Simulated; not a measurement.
# CdF2 (model structure): converging an optical spectrum

Numerical settings are varied one series at a time, to find where the response of CdF2 (model structure) stops changing and what that costs.

Program: an electronic-structure code. Level of theory: DFT, PBE, plane-wave PAW, default files, scalar-relativistic, independent-particle optical response without local fields. Results are calculated unless marked as measured.

Report form: the programs' logs are mostly left out.

**1. The starting structure**

The cell holds 3 atoms: 1 Cd and 2 F. Cell: a = 3.128 Å, b = 3.128 Å, c = 28.211 Å, α = 90.0°, β = 90.0°, γ = 90.0°. All Cl replaced by F in a single layer of CdCl2. Vacuum lies along c. The height across the vacuum is the one that the program set for its solve, not the one typed.

**2. Relaxation**

The structure was built or cut out here, so it is relaxed before any spectrum is computed.

Input file input.yaml:

```yaml
crystal:
  lattice:
    - [3.12810118, 0.0, 0.0]
    - [0.0, 3.12810118, 0.0]
    - [0.0, 0.0, 18.87485745]
  atoms:
    - { symbol: Cd, position: [0.0, 0.0, 0.5] }
    - { symbol: F, position: [0.5, 0.0, 0.44157016] }
    - { symbol: F, position: [0.0, 0.5, 0.55842984] }
  periodic: [true, true, false]
kpoints:
  mp_grid: { grid: [7, 7, 1] }
scf:
  occupations: { method: fermi_dirac, width: 0.05 }
hamiltonian:
  xc: pbe
  pseudopotentials: { kind: paw }
output:
  forces: true
  stress: true
relax:
  f_tol: 0.02
  max_steps: 50
  cell: {}
```

Started as:

```
dft run input.yaml --threads 4 --pin off --max-ram 8192MiB --backend cpu --events-out ev --progress --plain --runs-dir out
```

It took 27 s on 4 threads of Arm Neoverse V1, shared host; peak memory 0.6 GiB; 98 s of CPU time.

The relaxation ends with a largest force component of 0.0014 eV/Å.

**3. Ground state and bands**

First the ground state: is it a metal or has it a gap?

Input file input.yaml:

```yaml
crystal:
  lattice:
    - [3.8618883452, 0.0, 0.0]
    - [0.0, 3.8618883452, 0.0]
    - [0.0, 0.0, 16.87]
  atoms:
    - { symbol: Cd, position: [0.0, 0.0, 0.5] }
    - { symbol: F, position: [0.5, 0.0, 0.444492133] }
    - { symbol: F, position: [0.0, 0.5, 0.555507867] }
kpoints:
  mp_grid: { grid: [6, 6, 1] }
  band_path:
    path: [[0.5, 0.5, 0.0], [0.0, 0.0, 0.0], [0.0, 0.5, 0.0], [0.5, 0.5, 0.0]]
    npoints: 16
scf:
  occupations: { method: fermi_dirac, width: 0.05 }
  n_extra_bands: 7
hamiltonian:
  xc: pbe
  pseudopotentials: { kind: paw }
output:
  forces: true
  stress: true
  populations: true
  write_bands: true
```

It took 4.8 s on 4 threads; peak memory 0.53 GiB; 17 s of CPU time.

There is a gap, 3.82 eV on the path, so no carriers' term is needed.

**4. Spectrum**

The spectrum is a sum over vertical transitions between filled and empty bands at the fixed density, so many empty bands are needed.

input.yaml, the sections that differ from step 3:

```yaml
kpoints:
  mp_grid: { grid: [6, 6, 1] }
scf:
  occupations: { method: fixed }
output:
  optics:
    e_range: [0, 15]
    de: 0.05
    sigma: 0.15
    nscf_kmesh: { grid: [14, 14, 1] }
    bands: { spectra_wanted_up_to: 15 }
# crystal, hamiltonian: as in step 3
```

Wall time 32 s (4 threads); peak memory 1 GiB; 2.1 min of CPU time.

Table of absorbance of the free sheet, E ∥ x or y by photon energy; read off at these points:

```csv
photon energy (eV),"absorbance of the free sheet, E ∥ x or y (%)"
3.50,0
4.00,0.498
4.50,1.29
5.00,1.17
5.50,1.30
6.00,1.35
6.50,1.53
6.75,1.85
7.00,1.41
7.50,1.26
8.00,0.865
8.50,1.64
9.00,1.78
9.50,2.73
9.90,3.36
10.00,3.24
10.50,2.86
10.85,3.19
11.00,3.00
11.50,2.36
12.00,2.22
12.50,2.64
13.00,3.04
13.50,3.12
13.90,4.14
14.00,3.88
14.50,2.50
15.00,2.43
```

**5. K-mesh of the sum at mesh points**

A plain sum over mesh points converges slowly, because sharp features of the joint density of states are sampled at few places.

Changes to input.yaml since step 4:

```diff
@@ -21,3 +21,4 @@
     sigma: 0.15
-    nscf_kmesh: { grid: [14, 14, 1] }
+    nscf_kmesh: { grid: [6, 6, 1] }
+    kdotp_interpolation: "off"
     bands: { spectra_wanted_up_to: 15 }
```

The other runs of the series differ from it in this setting alone.

```csv
k-mesh of the sum at mesh points,static polarisability along x (Å),against the last (%),curve against the last (%),time,memory (GiB)
6×6×1,0.4667,+0.02,26.1,7.3 s,0.54
8×8×1,0.4666,+0.00,12.3,10 s,0.56
10×10×1,0.4666,+0.00,9.2,13 s,0.6
14×14×1,0.4666,-0.00,4.3,21 s,0.78
19×19×1,0.4666,+0.00,2.2,31 s,1
25×25×1,0.4666,+0.00,0.0,49 s,1.4
```

The curve's departure is the area between Im ε of a run and of the last, over the area under the last, as far as both reach. Times are for 4 threads of Arm Neoverse V1, shared host.

The absorbance of the free sheet has structure finer than the step of the table below, so its rows give means over 0.5 eV, whole bins alone (the curve runs from 0 to 15 eV). Peaks (eV: height): 6×6×1 9.00: 2.58, 9.60: 3.42, 10.55: 4.24, 11.00: 3.84, 12.30: 3.49, 12.70: 4.40, 14.00: 4.59; 14×14×1 6.75: 1.82, 9.90: 3.47, 13.95: 4.38; 25×25×1 6.75: 1.85, 9.90: 3.36, 13.85: 4.16.

The runs together. Absorbance of the free sheet against photon energy; means over each step:

```csv
photon energy (eV),6×6×1 (%),14×14×1 (%),25×25×1 (%)
3.0,0,0,0
3.5,6.6e-4,7.0e-4,7.5e-4
4.0,0.560,0.608,0.603
4.5,1.54,1.28,1.29
5.0,0.964,1.22,1.20
5.5,1.30,1.30,1.31
6.0,1.62,1.32,1.35
6.5,1.32,1.59,1.57
7.0,1.28,1.52,1.52
7.5,1.64,1.27,1.26
8.0,0.692,0.942,0.959
8.5,1.67,1.57,1.60
9.0,1.97,1.87,1.85
9.5,2.77,2.70,2.71
10.0,2.71,3.16,3.14
10.5,3.37,2.89,2.90
11.0,3.16,2.93,2.95
11.5,1.78,2.42,2.37
12.0,1.90,2.21,2.24
12.5,3.41,2.62,2.67
13.0,3.39,3.03,3.01
13.5,2.15,3.19,3.18
14.0,3.74,3.80,3.82
14.5,3.24,2.77,2.70
```

Even the cheapest run, 6×6×1, lies within 1 % of the last. The whole curve is within 5 % from 14×14×1 on.

**6. K-mesh with k·p interpolation**

Interpolation inside the mesh's cells should converge on much coarser meshes.

Changes to input.yaml since step 5:

```diff
@@ -22,3 +22,2 @@
     nscf_kmesh: { grid: [6, 6, 1] }
-    kdotp_interpolation: "off"
     bands: { spectra_wanted_up_to: 15 }
```

The other runs of the series differ from it in this setting alone.

```csv
k-mesh with k·p interpolation,static polarisability along x (Å),against the last (%),main peak (eV),curve against the last (%),time,memory (GiB)
6×6×1,0.4666,+0.01,13.88,0.1,12 s,0.83
8×8×1,0.4668,+0.05,13.88,0.1,16 s,0.84
10×10×1,0.4665,-0.03,13.88,0.1,21 s,0.91
14×14×1,0.4667,+0.02,13.88,0.1,32 s,1
20×20×1,0.4666,+0.00,13.88,0.0,46 s,1.4
```

Times are for 4 threads of Arm Neoverse V1, shared host.

The runs together. The absorbance of the free sheet by photon energy; read off at these points:

```csv
photon energy (eV),6×6×1 (%),10×10×1 (%),20×20×1 (%)
3.50,0,0,0
4.00,0.498,0.498,0.498
4.50,1.29,1.29,1.29
5.00,1.17,1.17,1.17
5.50,1.30,1.30,1.30
6.00,1.35,1.35,1.35
6.50,1.53,1.53,1.53
6.75,1.85,1.85,1.85
7.00,1.41,1.41,1.41
7.50,1.26,1.26,1.26
8.00,0.866,0.865,0.865
8.50,1.64,1.64,1.64
9.00,1.78,1.78,1.78
9.50,2.73,2.73,2.73
9.90,3.36,3.36,3.36
10.00,3.24,3.23,3.23
10.50,2.86,2.86,2.86
10.85,3.19,3.19,3.18
11.00,3.00,3.00,3.00
11.50,2.36,2.36,2.36
12.00,2.22,2.22,2.22
12.50,2.64,2.63,2.64
13.00,3.04,3.04,3.04
13.50,3.12,3.11,3.12
13.90,4.14,4.13,4.14
14.00,3.88,3.88,3.87
14.50,2.51,2.50,2.50
15.00,2.43,2.43,2.43
```

Even the cheapest run, 6×6×1, lies within 1 % of the last. The whole curve is within 5 % from 6×6×1 on.

**7. Number of bands**

Each empty band adds transitions at higher energy and a little to the static response.

Changes to input.yaml since step 6:

```diff
@@ -21,3 +21,3 @@
     sigma: 0.15
-    nscf_kmesh: { grid: [6, 6, 1] }
-    bands: { spectra_wanted_up_to: 15 }
+    nscf_kmesh: { grid: [14, 14, 1] }
+    bands: { spectra_wanted_up_to: 6 }
```

The other runs of the series differ from it in this setting alone.

```csv
number of bands,polarisability from the summed bands alone (angstrom),against the last (%),time,memory (GiB)
23 bands,0.2748,-40.00,20 s,0.78
31 bands,0.3344,-26.98,23 s,0.85
50 bands,0.3744,-18.23,32 s,1
103 bands,0.4283,-6.46,51 s,1.4
213 bands,0.4579,+0.00,2.2 min,2.1
```

Times are for 4 threads of Arm Neoverse V1, shared host.

The runs together. Absorbance of the free sheet, 23 bands = 50 bands = 213 bands against photon energy; read off at these points:

```csv
photon energy (eV),"absorbance of the free sheet, 23 bands = 50 bands = 213 bands (%)"
3.60,1.1e-4
3.80,0.0262
4.00,0.498
4.20,1.34
4.30,1.40
4.40,1.35
4.60,1.23
4.80,1.13
5.00,1.17
5.20,1.32
5.40,1.31
5.60,1.30
5.80,1.31
6.00,1.35
6.20,1.38
6.40,1.44
6.60,1.67
```

The last two runs still differ by 6.5 %, so the number of bands isn't converged to 1 % within this series. With the program's estimate for the higher bands added, the runs give 0.4666 to 0.4670, so the estimate removes most of this error.

**8. Basis size**

The basis has to describe filled and empty states alike.

Changes to input.yaml since step 7:

```diff
@@ -16,2 +16,4 @@
   pseudopotentials: { kind: paw }
+basis:
+  ecutwfc: 230.0
 output:
@@ -22,2 +24,2 @@
     nscf_kmesh: { grid: [14, 14, 1] }
-    bands: { spectra_wanted_up_to: 6 }
+    bands: { spectra_wanted_up_to: 15 }
```

The other runs of the series differ from it in this setting alone.

```csv
basis size,static polarisability along x (Å),against the last (%),main peak (eV),curve against the last (%),time,memory (GiB)
230 eV,0.4348,-6.83,14.19,10.6,14 s,0.79
290 eV,0.4579,-1.88,13.96,2.9,18 s,0.87
360 eV,0.4663,-0.08,13.89,0.5,23 s,0.97
420 eV,0.4667,-0.00,13.88,0.2,32 s,1
520 eV,0.4667,-0.01,13.88,0.1,40 s,1.2
670 eV,0.4667,+0.00,13.88,0.0,60 s,1.5
```

Times are for 4 threads of Arm Neoverse V1, shared host.

From 360 eV on, the result stays within 1 % of the last run, at 39 % of its time. The whole curve is within 5 % from 290 eV on.

**9. K-mesh of the static perturbation run**

This series holds local fields and the functional's kernel, unlike the sums above. Perturbation theory needs no empty bands, but the field response converges with the mesh more slowly than the energy.

Input file input.yaml:

```yaml
crystal:
  lattice:
    - [3.8618883452, 0.0, 0.0]
    - [0.0, 3.8618883452, 0.0]
    - [0.0, 0.0, 16.87]
  atoms:
    - { symbol: Cd, position: [0.0, 0.0, 0.5] }
    - { symbol: F, position: [0.5, 0.0, 0.444492133] }
    - { symbol: F, position: [0.0, 0.5, 0.555507867] }
  periodic: [true, true, false]
kpoints:
  mp_grid: { grid: [4, 4, 1] }
scf:
  occupations: { method: fixed }
hamiltonian:
  xc: pbe
  pseudopotentials: { kind: paw }
dielectric:
  field_mesh: kpoints
```

The other runs of the series differ from it in this setting alone.

```csv
k-mesh of the static perturbation run,static polarisability along x (Å),against the last (%),time,memory (GiB)
4×4×1,0.4355,-0.53,15 s,0.8
5×5×1,0.4373,-0.11,21 s,0.86
7×7×1,0.4378,+0.00,38 s,1.1
10×10×1,0.4378,+0.00,78 s,1.7
```

Times are for 4 threads of Arm Neoverse V1, shared host.

Even the cheapest run, 4×4×1, lies within 1 % of the last.

**10. Results**

```yaml
k_mesh_of_the_sum_at_mesh_points: 6×6×1 (0.4667 Å, 7.3 s)
k_mesh_with_k_p_interpolation: 6×6×1 (0.4666 Å, 12 s)
number_of_bands: not converged (0.4579 angstrom, 2.2 min)
basis_size: 360 eV (0.4663 Å, 23 s)
k_mesh_of_the_static_perturbation_run: 4×4×1 (0.4355 Å, 15 s)
```

In words: Settings that hold the static response within 1 %: basis size: 360 eV; k-mesh of the static perturbation run: 4×4×1; k-mesh of the sum at mesh points: 6×6×1; k-mesh with k·p interpolation: 6×6×1. Not converged here: number of bands (summed bands alone). The static response is most sensitive to the number of bands (summed bands alone), where the cheapest run is off by 40.0 %. For the whole curve within 5 %: k-mesh of the sum at mesh points: 14×14×1; k-mesh with k·p interpolation: 6×6×1; basis size: 290 eV. Converging each setting alone doesn't prove that they hold together. Convergence concerns the numerics only. In the base spectrum excitons and phonon-assisted transitions are missing, and so are local fields; PBE gaps are as a rule too small, which pulls the onset down and the polarisability up. In the base run ε includes the program's bounded estimate of what the bands above those summed add. In the base run the cell is 16.9 Å high, and the in-plane polarisability is (ε − 1) times that height over 4π; a run in another cell uses its own height.

[Logs are printed without paths, hosts, clocks, repeated set-up lines and the standing remarks that a program may print on its own settings, such as how far it seeks lower states.]

[Hosts, paths, dates, database ids (printed as entryN), source tags and the programs' standing remarks are cut or masked in the printed files.]
